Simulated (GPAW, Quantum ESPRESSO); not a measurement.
**O K ELNES/XANES of NaHO (Cmcm) from DFT**

Aim: the O K edge of NaHO (Cmcm) by two routes, a Lanczos recursion (XSpectra) and a sum over empty bands (GPAW), to see which features are robust.

Calculated with Quantum ESPRESSO 7.5; core-hole supercells, plane-wave PAW LDA (first program; GPAW 26.7.0 follows as the second).

## (1) The starting structure

It takes space group Cmcm (No. 63, orthorhombic). Conventional cell: a = 3.369 Å, b = 10.903 Å, c = 3.353 Å, α = 90.00°, β = 90.00°, γ = 90.00°. Na has 5 O at 2.28 to 2.40 Å nearest. O has 1 H at 0.97 Å and 5 Na at 2.28 to 2.40 Å nearest. Nearest to H lie 1 O at 0.97 Å. Farther neighbours and most contacts between anions are not listed.

## (2) The field without a hole (Quantum ESPRESSO)

A plain self-consistent run shows whether there is a gap, which decides the set-up of the core-hole run.

The PAW data sets are made with ld1.x, with reconstruction data.

Contents of scf.in:

```
&control
   calculation='scf', prefix='x', pseudo_dir='../pp', outdir='tmp', tprnfor=.true.
/
&system
   ibrav=0, nat=6, ntyp=4, nbnd=20
   ecutwfc=62, ecutrho=360
   occupations='smearing', smearing='mv', degauss=0.015
/
&electrons
   conv_thr=6.0e-08, electron_maxstep=120
   mixing_beta=0.5
/
ATOMIC_SPECIES
Na 1.0 Na.lda-spnl-kjpaw.UPF
O3 1.0 O.lda-n-kjpaw.UPF
O 1.0 O.lda-n-kjpaw.UPF
H 1.0 H.lda-n-kjpaw.UPF
CELL_PARAMETERS angstrom
  1.68429369 -5.45125842 0.00000000
  1.68429369 5.45125842 0.00000000
  0.00000000 0.00000000 3.35314460
ATOMIC_POSITIONS crystal
Na   0.66068900 0.33931100 0.25000000
Na   0.33931100 0.66068900 0.75000000
O3   0.13047435 0.86952565 0.75000000
O    0.86952565 0.13047435 0.25000000
H    0.95804366 0.04195634 0.25000000
H    0.04195634 0.95804366 0.75000000
K_POINTS automatic
8 8 8 0 0 0
```

The run is started by

```bash
> OMP_NUM_THREADS=1 mpirun --oversubscribe --bind-to none -np 4 pw.x -nk 4 -in scf.in > scf.out
```

Output:

```text
     [... banner and references ...]
using ibrav=0 with symmetry is DISCOURAGED, use correct ibrav instead

     G-vector sticks info
     --------------------

     Using Slab Decomposition

     bravais-lattice index     =            0
     lattice parameter (alat)  =      10.7819  a.u.
     unit-cell volume          =     415.5215 (a.u.)^3
     number of atoms/cell      =            6
     number of atomic types    =            4
     number of electrons       =        32.00
     number of Kohn-Sham states=           20
     kinetic-energy cutoff     =      62.0000  Ry
     charge density cutoff     =     360.0000  Ry
     scf convergence threshold =      6.0E-08
     mixing beta               =       0.5000
     number of iterations used =            8  plain     mixing
     Exchange-correlation= SLA  PZ   NOGX NOGC
                           (   1   1   0   0   0   0   0)

     celldm(1)=  10.781888  celldm(2)=   0.000000  celldm(3)=   0.000000
     celldm(4)=   0.000000  celldm(5)=   0.000000  celldm(6)=   0.000000

     crystal axes: (cart. coord. in units of alat)
               a(1) = (   0.295204  -0.955434   0.000000 )
               a(2) = (   0.295204   0.955434   0.000000 )
               a(3) = (   0.000000   0.000000   0.587701 )

     reciprocal axes: (cart. coord. in units 2 pi/alat)
               b(1) = (  1.693745 -0.523322  0.000000 )
               b(2) = (  1.693745  0.523322 -0.000000 )
               b(3) = ( -0.000000  0.000000  1.701546 )

     PseudoPot. #1 for Na:     Pseudo is Projector augmented-wave + core cor, Zval =  9.0

     ../pp/O.lda-n-kjpaw.UPF
     Pseudo is Projector augmented-wave + core cor, Zval =  6.0
     Shape of augmentation charge: PSQ
     Using radial grid of 1095 points,  4 beta functions with:
                l(1) =   0
                l(2) =   0
                l(3) =   1
                l(4) =   1
     Q(r) pseudized with 0 coefficients

     ../pp/O.lda-n-kjpaw.UPF
     Pseudo is Projector augmented-wave + core cor, Zval =  6.0
     Shape of augmentation charge: PSQ
     Using radial grid of 1095 points,  4 beta functions with:
                l(1) =   0
                l(2) =   0
                l(3) =   1
                l(4) =   1
     Q(r) pseudized with 0 coefficients

     ../pp/H.lda-n-kjpaw.UPF
     Pseudo is Projector augmented-wave, Zval =  1.0
     Shape of augmentation charge: PSQ
     Using radial grid of  929 points,  2 beta functions with:
                l(1) =   0
                l(2) =   0
     Q(r) pseudized with 0 coefficients

     atomic species   valence    mass     pseudopotential
     Na                9.00     1.00000     Na( 1.00)
     O3                6.00     1.00000     O ( 1.00)
     O                 6.00     1.00000     O ( 1.00)
     H                 1.00     1.00000     H ( 1.00)

      4 Sym. Ops. (no inversion) found ( 2 have fractional translation)

   Cartesian axes

     site n.     atom                  positions (alat units)
         1        Na     tau(   1) = (   0.2952038  -0.3070556   0.1469252  )
         2        Na     tau(   2) = (   0.2952038   0.3070556   0.4407757  )
         3        O3     tau(   3) = (   0.2952038   0.7061150   0.4407757  )
         4        O      tau(   4) = (   0.2952038  -0.7061150   0.1469252  )
         5        H      tau(   5) = (   0.2952038  -0.8752613   0.1469252  )
         6        H      tau(   6) = (   0.2952038   0.8752613   0.4407757  )

     number of k points=   105  Marzari-Vanderbilt smearing, width (Ry)=  0.0150

     Number of k-points >= 100: set verbosity='high' to print them.

     Dense  grid:    47903 G-vectors     FFT dimensions: (  72,  72,  40)

     Smooth grid:    27407 G-vectors     FFT dimensions: (  60,  60,  32)

     Initial potential from superposition of free atoms

     starting charge      31.9889, renormalised to      32.0000
     Starting wfcs are   20 randomized atomic wfcs
     Checking if some PAW data can be deallocated...

     per-process dynamical memory:    70.2 Mb

     Self-consistent Calculation

     iteration #  1     ecut=    62.00 Ry     beta= 0.50
     Davidson diagonalization with overlap
     ethr =  1.00E-02,  avg # of iterations =  5.8

     total energy              =    -299.14128074 Ry
     estimated scf accuracy    <       1.16525288 Ry

     iteration #  2     ecut=    62.00 Ry     beta= 0.50
     Davidson diagonalization with overlap
     ethr =  3.64E-03,  avg # of iterations =  4.0

     total energy              =    -299.48354338 Ry
     estimated scf accuracy    <       0.45031028 Ry

     iteration #  3     ecut=    62.00 Ry     beta= 0.50
     Davidson diagonalization with overlap
     ethr =  1.41E-03,  avg # of iterations =  1.9

     total energy              =    -299.52268884 Ry
     estimated scf accuracy    <       0.03792348 Ry

     iteration #  4     ecut=    62.00 Ry     beta= 0.50
     Davidson diagonalization with overlap
     ethr =  1.19E-04,  avg # of iterations =  4.7

     total energy              =    -299.55252533 Ry
     estimated scf accuracy    <       0.15390099 Ry

     iteration #  5     ecut=    62.00 Ry     beta= 0.50
     Davidson diagonalization with overlap
     ethr =  1.19E-04,  avg # of iterations =  4.2

     total energy              =    -299.56629173 Ry
     estimated scf accuracy    <       0.00904195 Ry

[...]
total energy              =    -299.56663487 Ry
[...]
iteration # 11     ecut=    62.00 Ry     beta= 0.50
     Davidson diagonalization with overlap
     ethr =  1.40E-09,  avg # of iterations =  4.6

     total energy              =    -299.56663574 Ry
     estimated scf accuracy    <       0.00000064 Ry

     iteration # 12     ecut=    62.00 Ry     beta= 0.50
     Davidson diagonalization with overlap
     ethr =  1.40E-09,  avg # of iterations =  4.0

     total energy              =    -299.56663591 Ry
     estimated scf accuracy    <       0.00000027 Ry

     iteration # 13     ecut=    62.00 Ry     beta= 0.50
     Davidson diagonalization with overlap
     ethr =  8.28E-10,  avg # of iterations =  4.1

     End of self-consistent calculation

     Number of k-points >= 100: set verbosity='high' to print the bands.

     the Fermi energy is     2.6719 ev

!    total energy              =    -299.56663597 Ry
     total all-electron energy =      -948.647711 Ry
     estimated scf accuracy    <       0.00000001 Ry
     smearing contrib. (-TS)   =       0.00000000 Ry
     internal energy E=F+TS    =    -299.56663597 Ry

     The total energy is F=E-TS. E is the sum of the following terms:
     one-electron contribution =    -172.43982604 Ry
     hartree contribution      =     100.86763161 Ry
     xc contribution           =     -44.95522587 Ry
     ewald contribution        =    -137.54458934 Ry
     one-center paw contrib.   =     -45.49462633 Ry

     convergence has been achieved in  13 iterations

     Forces acting on atoms (cartesian axes, Ry/au):

     atom    1 type  1   force =    -0.00000000   -0.00222555    0.00000000
     atom    2 type  1   force =     0.00000000    0.00222657    0.00000000
     atom    3 type  2   force =     0.00000000   -0.02501861    0.00000000
     atom    4 type  3   force =    -0.00000000    0.02501628    0.00000000
     atom    5 type  4   force =     0.00000000   -0.02574775    0.00000000
     atom    6 type  4   force =     0.00000000    0.02574907    0.00000000

     Total force =     0.050869     Total SCF correction =     0.000260

     XML data file, charge density, pseudopotentials, collected wavefunctions

=------------------------------------------------------------------------------=
   JOB DONE.
=------------------------------------------------------------------------------=
```

Wall time 55 s (4 MPI ranks of Arm Neoverse V1, shared host); peak memory 0.12 GiB; 3.7 min of CPU time.

Absorbing atoms carry a label of their own (element plus a letter or digit), as the spectrum program needs them as separate species.

The mesh shows a gap of 2.89 eV, so the hole is first treated in a charged cell, without the excited electron.

## (3) Spectrum without a core hole, O atom 3 (Quantum ESPRESSO)

Without a hole the spectrum is the empty density of states of the right symmetry on the absorber, weighted by matrix elements. It needs only the small cell and serves as the baseline.

The absorber has 1 H at 0.97 Å, 1 Na at 2.28 Å and 4 Na at 2.40 Å (distorted octahedral, site symmetry m2m).

Contents of xspectra.in:

```
&input_xspectra
   calculation='xanes_dipole', edge='K'
   prefix='x', outdir='tmp', xiabs=2, xe0=3.0295
   xonly_plot=.false., x_save_file='xanes.sav'
   xniter=3000, xcheck_conv=20, xerror=0.005
   xcoordcrys=.false., xepsilon(1)=1, xepsilon(2)=0, xepsilon(3)=0
/
&plot
   xnepoint=413, xemin=-10, xemax=45, terminator=.true., cut_occ_states=.true.
   xgamma=0.4
/
&pseudos
   filecore='../O.wfc'
/
&cut_occ
   cut_desmooth=0.1, cut_stepl=0.05, cut_stepu=0.05, cut_ierror=1e-5
/
7 7 7 0 0 0
```

The run is started by

```bash
> OMP_NUM_THREADS=1 mpirun --oversubscribe --bind-to none -np 4 xspectra.x -nk 4 -in xspectra.in > xspectra.out
```

Output:

```text
     [... banner and references ...]
Reading input_file

     calculation: xanes_dipole

     xepsilon  [cartesian coordinates]:   1.000000   0.000000   0.000000

     xonly_plot: FALSE
        => complete calculation: Lanczos + spectrum plot

     filecore (core-wavefunction file): ../O.wfc

     main plot parameters:
        cut_occ_states: TRUE
        gamma_mode:  constant
        -> using xgamma [eV]:  0.40
        xemin [eV]: -10.00
        xemax [eV]:  45.00
        xnepoint:  413
        xe0 [eV]:   3.029500 (energy zero read in input file)

[...]
Results of STEP 1 successfully written in x_save_file
     x_save_file name:
     ->  xanes.sav
     x_save_file version:  2

     ... End STEP 1 ...

     ... Begin STEP 2 ...

     The spectrum is calculated using the following parameters:
        xe0 [eV]:    3.0295
        the occupied states are elimintate from the spectrum
        xemin [eV]: -10.00
        xemax [eV]:  45.00
        xnepoint:  413
        constant broadening parameter [eV]:    0.400
        Core level energy [eV]:  -543.1
         (from electron binding energy of neutral atoms in X-ray data booklet)

     Cross-section successfully written in xanes.dat

     ... End STEP 2 ...

                                END JOB XSpectra
```

Run time: 6 min. Hardware: 4 MPI ranks; peak memory 0.09 GiB; 24 min of CPU time.

The O K spectrum, O atom 3, no core hole (energy from the lowest empty level; intensity scaled to a mean of 1 over the first 20 eV; the points at xe0, where the cut of filled states can leave a spike, are interpolated; polarised curves are means over the symmetry-equivalent atoms):

| E (eV) | isotropic | ε ∥ x | ε ∥ y | ε ∥ z |
| --- | --- | --- | --- | --- |
| -2.0 | 0.04 | 0.03 | 0.05 | 0.03 |
| -1.5 | 0.04 | 0.03 | 0.06 | 0.04 |
| -1.0 | 0.05 | 0.04 | 0.08 | 0.04 |
| -0.5 | 0.07 | 0.05 | 0.10 | 0.06 |
| 0.0 | 0.11 | 0.08 | 0.17 | 0.08 |
| 0.5 | 0.19 | 0.13 | 0.31 | 0.14 |
| 1.0 | 0.32 | 0.21 | 0.52 | 0.23 |
| 1.5 | 0.46 | 0.31 | 0.74 | 0.34 |
| 2.0 | 0.65 | 0.46 | 0.96 | 0.51 |
| 2.5 | 0.67 | 0.49 | 0.99 | 0.53 |
| 3.0 | 0.87 | 0.64 | 1.23 | 0.73 |
| 3.5 | 0.81 | 0.64 | 1.09 | 0.69 |
| 4.0 | 0.93 | 0.81 | 1.21 | 0.75 |
| 4.5 | 1.02 | 0.88 | 1.36 | 0.83 |
| 5.0 | 1.05 | 0.84 | 1.47 | 0.84 |
| 5.5 | 1.10 | 0.75 | 1.57 | 0.97 |
| 6.0 | 1.60 | 1.05 | 2.11 | 1.65 |
| 6.5 | 1.83 | 1.25 | 2.39 | 1.86 |
| 7.0 | 1.89 | 1.55 | 2.47 | 1.64 |
| 7.5 | 1.97 | 1.93 | 2.16 | 1.82 |
| 8.0 | 1.72 | 1.84 | 1.62 | 1.69 |
| 8.5 | 1.10 | 1.16 | 1.12 | 1.00 |
| 9.0 | 0.78 | 0.76 | 0.85 | 0.73 |
| 9.5 | 0.66 | 0.69 | 0.67 | 0.61 |
| 10.0 | 0.62 | 0.74 | 0.65 | 0.48 |
| 10.5 | 0.80 | 1.05 | 0.80 | 0.56 |
| 11.0 | 0.94 | 1.39 | 0.78 | 0.66 |
| 11.5 | 0.86 | 1.23 | 0.63 | 0.71 |
| 12.0 | 0.71 | 0.90 | 0.55 | 0.66 |
| 12.5 | 0.75 | 0.83 | 0.68 | 0.75 |
| 13.0 | 1.03 | 1.05 | 1.01 | 1.03 |
| 13.5 | 1.39 | 1.37 | 1.27 | 1.51 |
| 14.0 | 1.26 | 1.02 | 1.53 | 1.23 |
| 14.5 | 1.12 | 0.69 | 1.64 | 1.03 |
| 15.0 | 1.17 | 0.59 | 1.83 | 1.10 |
| 15.5 | 1.08 | 0.59 | 1.66 | 0.99 |
| 16.0 | 1.00 | 0.65 | 1.32 | 1.03 |
| 16.5 | 0.89 | 0.65 | 1.14 | 0.88 |
| 17.0 | 0.81 | 0.59 | 1.07 | 0.76 |
| 17.5 | 0.83 | 0.66 | 1.07 | 0.77 |
| 18.0 | 0.97 | 0.78 | 1.22 | 0.90 |
| 18.5 | 1.21 | 0.97 | 1.57 | 1.09 |
| 19.0 | 1.18 | 1.02 | 1.51 | 1.02 |
| 19.5 | 1.20 | 1.25 | 1.33 | 1.00 |
| 20.0 | 1.09 | 1.29 | 1.15 | 0.84 |
| 20.5 | 1.04 | 1.38 | 1.03 | 0.70 |
| 21.0 | 1.09 | 1.27 | 1.12 | 0.87 |
| 21.5 | 1.06 | 1.01 | 1.27 | 0.91 |
| 22.0 | 1.05 | 0.91 | 1.33 | 0.91 |
| 22.5 | 1.06 | 0.88 | 1.41 | 0.88 |
| 23.0 | 1.07 | 0.84 | 1.41 | 0.96 |
| 23.5 | 0.97 | 0.71 | 1.20 | 1.01 |
| 24.0 | 0.80 | 0.64 | 0.84 | 0.93 |
| 24.5 | 0.71 | 0.65 | 0.71 | 0.78 |
| 25.0 | 0.68 | 0.69 | 0.71 | 0.65 |
| 25.5 | 0.68 | 0.82 | 0.61 | 0.60 |
| 26.0 | 0.65 | 0.85 | 0.50 | 0.61 |
| 26.5 | 0.59 | 0.65 | 0.53 | 0.60 |
| 27.0 | 0.52 | 0.47 | 0.55 | 0.54 |
| 27.5 | 0.46 | 0.40 | 0.52 | 0.47 |
| 28.0 | 0.47 | 0.36 | 0.59 | 0.47 |
| 28.5 | 0.48 | 0.36 | 0.58 | 0.49 |
| 29.0 | 0.46 | 0.41 | 0.51 | 0.46 |
| 29.5 | 0.48 | 0.49 | 0.50 | 0.46 |
| 30.0 | 0.47 | 0.48 | 0.45 | 0.47 |
| 30.5 | 0.44 | 0.41 | 0.40 | 0.53 |
| 31.0 | 0.46 | 0.41 | 0.36 | 0.60 |
| 31.5 | 0.51 | 0.45 | 0.38 | 0.71 |
| 32.0 | 0.51 | 0.51 | 0.40 | 0.62 |

Main maxima below 24 eV (height): 3.1 eV (0.89), 6.4 eV (1.85), 7.6 eV (2.00), 13.7 eV (1.40), 15.0 eV (1.17), 18.6 eV (1.23) and 21.1 eV (1.09). A K edge sees empty p states on the absorber.

## (4) Another broadening

The final state's lifetime shortens with energy, so measured features broaden above the edge; the saved Lanczos coefficients are redrawn with a width that grows.

Contents of xspectra_plot.in:

```
&input_xspectra
   calculation='xanes_dipole', edge='K'
   prefix='x', outdir='tmp', xiabs=2, xe0=3.0295
   xonly_plot=.true., x_save_file='xanes.sav'
   xniter=3000, xcheck_conv=20, xerror=0.005
   xcoordcrys=.false., xepsilon(1)=1, xepsilon(2)=0, xepsilon(3)=0
/
&plot
   xnepoint=413, xemin=-10, xemax=45, terminator=.true., cut_occ_states=.true.
   gamma_mode='variable', gamma_energy(1)=4, gamma_energy(2)=25, gamma_value(1)=0.3, gamma_value(2)=2.5
/
&pseudos
   filecore='../O.wfc'
/
&cut_occ
   cut_desmooth=0.1, cut_stepl=0.05, cut_stepu=0.05, cut_ierror=1e-5
/
7 7 7 0 0 0
```

The run is started by

```bash
> OMP_NUM_THREADS=1 xspectra.x -in xspectra_plot.in > xspectra_plot.out
```

Output:

```text
     [... banner and references ...]
Reading input_file
     -------------------------------------------------------------------------

     calculation: xanes_dipole

     xonly_plot: TRUE
        => only the spectrum plot

     main plot parameters:
        cut_occ_states: TRUE
        gamma_mode:  variable
        -> first, constant up to point ( 4.00, 0.30) [eV]
        -> then, linear up to point (25.00, 2.50) [eV]
        -> finally, constant up to xemax
        xemin [eV]: -10.00
        xemax [eV]:  45.00
        xnepoint:  413
[...]
xemin [eV]: -10.00
        xemax [eV]:  45.00
        xnepoint:  413
        energy-dependent broadening parameter:
         -> first, constant up to point ( 4.00, 0.30) [eV]
         -> then, linear up to point (25.00, 2.50) [eV]
         -> finally, constant up to xemax
        Core level energy [eV]:  -543.1
         (from electron binding energy of neutral atoms in X-ray data booklet)

     Cross-section successfully written in xanes.dat

     -------------------------------------------------------------------------
                                END JOB XSpectra
     -------------------------------------------------------------------------
[key lines of the parts left out:]
Fermi level [eV]:   1.5861
```

Run time: 16 s. Hardware: 1 MPI rank; peak memory 0.05 GiB.

With a Lorentzian half width 0.3 eV up to 4 eV, rising linearly to 2.5 eV at 25 eV (counted from xe0, 1.4 eV below the zero used here), the maxima are 2.2 eV (0.73), 3.1 eV (0.95), 7.1 eV (1.75), 14.1 eV (1.09) and 19.1 eV (1.02).

## (5) Supercell without a hole, the energy reference (Quantum ESPRESSO)

The photon energy needs a difference of total energies, so the cell and mesh of the coming hole run are first run without a hole.

Contents of scf.in:

```
&control
   calculation='scf', prefix='x', pseudo_dir='../pp', outdir='tmp', tprnfor=.true.
/
&system
   ibrav=0, nat=24, ntyp=3, nbnd=68
   ecutwfc=62, ecutrho=360
   occupations='fixed'
/
&electrons
   conv_thr=2.4e-07, electron_maxstep=120
   mixing_beta=0.5
/
ATOMIC_SPECIES
Na 1.0 Na.lda-spnl-kjpaw.UPF
O 1.0 O.lda-n-kjpaw.UPF
H 1.0 H.lda-n-kjpaw.UPF
CELL_PARAMETERS angstrom
  1.68429369 -5.45125842 3.35314460
  1.68429369 5.45125842 3.35314460
  -6.73717477 0.00000000 0.00000000
ATOMIC_POSITIONS crystal
Na   0.28568900 0.96431100 0.81250000
Na   0.78568900 0.46431100 0.06250000
Na   0.28568900 0.96431100 0.31250000
Na   0.78568900 0.46431100 0.56250000
Na   0.21431100 0.53568900 0.93750000
Na   0.71431100 0.03568900 0.18750000
Na   0.21431100 0.53568900 0.43750000
Na   0.71431100 0.03568900 0.68750000
O    0.00547435 0.74452565 0.93750000
O    0.50547435 0.24452565 0.18750000
O    0.00547435 0.74452565 0.43750000
O    0.50547435 0.24452565 0.68750000
O    0.49452565 0.75547435 0.81250000
O    0.99452565 0.25547435 0.06250000
O    0.49452565 0.75547435 0.31250000
O    0.99452565 0.25547435 0.56250000
H    0.58304366 0.66695634 0.81250000
H    0.08304366 0.16695634 0.06250000
H    0.58304366 0.66695634 0.31250000
H    0.08304366 0.16695634 0.56250000
H    0.91695634 0.83304366 0.93750000
H    0.41695634 0.33304366 0.18750000
H    0.91695634 0.83304366 0.43750000
H    0.41695634 0.33304366 0.68750000
K_POINTS automatic
3 3 3 0 0 0
```

The run is started by

```bash
> OMP_NUM_THREADS=1 mpirun --oversubscribe --bind-to none -np 4 pw.x -nk 4 -in scf.in > scf.out
```

Output:

```text
     [... banner and references ...]
[banner, memory and clock lines left out]
Found identity + ( -0.5000  0.5000  0.2500) symmetry
     This is a supercell, fractional translations are disabled
     using ibrav=0 with symmetry is DISCOURAGED, use correct ibrav instead

     G-vector sticks info

     bravais-lattice index     =            0
     lattice parameter (alat)  =      12.5060  a.u.
     unit-cell volume          =    1662.0859 (a.u.)^3
     number of atoms/cell      =           24
[...]
Forces acting on atoms (cartesian axes, Ry/au):

     atom    1 type  1   force =     0.00000184   -0.00229071   -0.00000064
     atom    2 type  1   force =    -0.00000223   -0.00229141    0.00000075
     atom    3 type  1   force =    -0.00000048   -0.00229120   -0.00000070
[...]
atom   23 type  3   force =     0.00000035    0.02580922    0.00000019
     atom   24 type  3   force =    -0.00000010    0.02580854   -0.00000005

     Total force =     0.101777     Total SCF correction =     0.000716

     XML data file, charge density, pseudopotentials, collected wavefunctions
[key lines of the parts left out:]
!    total energy              =   -1198.26647644 Ry
convergence has been achieved in  21 iterations
```

The job ended after 2.7 min (4 MPI ranks; peak memory 0.32 GiB; 11 min of CPU time).

Reference energy: -51628.038 eV with the cores included.

(Continued in part 2 of 6.)

[Banner, clock and machine lines of the logs are left out without a mark of their own.]

[Logs are printed without paths, hosts, clocks, repeated set-up lines and the standing remarks that a program may print on its own settings, such as how far it seeks lower states.]

[Hosts, paths, dates, database ids (printed as entryN), source tags and the programs' standing remarks are cut or masked in the printed files.]

[Lists of maxima count a maximum above −3 eV only where it reaches 4 % of the highest in the window and stands out from its surroundings by 2 % of it (1.5 % where it reaches 55 %); shoulders and weaker maxima are passed over, and of the rest the first, up to two pre-edge ones and the few strongest are named.]
